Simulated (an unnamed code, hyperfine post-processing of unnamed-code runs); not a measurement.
# Ba2Fe2S2OF2: isotropic lines and sites in a paramagnetic 137Ba spectrum

Calculated values: DFT, PBEsol+U, plane-wave PAW, default files (PAW set soft_2), collinear spin, scalar-relativistic (unnamed code), contact and point-dipole shifts scaled to 298 K with Θ = 0 K (a pure Curie law); spin-only moments, above the ordering temperature.

```cif
data_structure
_symmetry_space_group_name_H-M 'P 1'
_symmetry_Int_Tables_number 1
_cell_length_a 9.9798
_cell_length_b 9.9798
_cell_length_c 9.9798
_cell_angle_alpha 156.153
_cell_angle_beta 156.153
_cell_angle_gamma 33.978
_cell_volume 162.30
loop_
_atom_site_label
_atom_site_type_symbol
_atom_site_fract_x
_atom_site_fract_y
_atom_site_fract_z
_atom_site_occupancy
Ba1 Ba 0.33339 0.33339 0.00000 1
Ba2 Ba 0.66661 0.66661 0.00000 1
Fe3 Fe 0.50000 0.00000 0.50000 1
Fe4 Fe 0.00000 0.50000 0.50000 1
S5 S 0.91297 0.91297 0.00000 1
S6 S 0.08703 0.08703 0.00000 1
F7 F 0.75000 0.25000 0.50000 1
F8 F 0.25000 0.75000 0.50000 1
O9 O 0.50000 0.50000 0.00000 1
```

137Ba MAS at 7.05 T (33.6 MHz), 20 kHz, 298 K; contact and dipolar shift alone, no orbital or quadrupolar part; lines under 1.5 % of the strongest are left out. NMR lines, with heights relative to the strongest:

```
position (ppm)  intensity
       18263.0        1.8
       18858.6         14
       19454.1         95
       20049.7        100
       20645.2         38
       21240.8         32
       21836.3        6.5
       22431.9        1.6
```

Q: Find the isotropic shifts among the lines and assign them to the Ba sites.

Sidebands are spaced by 596 ppm (the spinning rate over the resonance of 33.6 MHz). An isotropic line need not be the tallest: it is the area-weighted centre of its own family of sidebands, and the one that stays put when the rate is changed. Isotropic shifts: 20050 ppm for atom 1 and the 1 atom equivalent to it (12 Fe through links of 79° (8), 90° (4) and 141° (8)), reduced anisotropy 1623 ppm.

Measured cost: 62 s on 4 threads of Arm Neoverse N1, shared host (unnamed code, SCF and fields at the nuclei, PBEsol+U, spin-polarised, Ba2Fe2S2OF2, 9 atoms, k-mesh 7×7×7, cutoff 420 eV).

[Logs are printed without paths, hosts, clocks, repeated set-up lines and the standing remarks that a program may print on its own settings, such as how far it seeks lower states.]

[Hosts, paths, dates, database ids (printed as entryN), source tags and the programs' standing remarks are cut or masked in the printed files.]
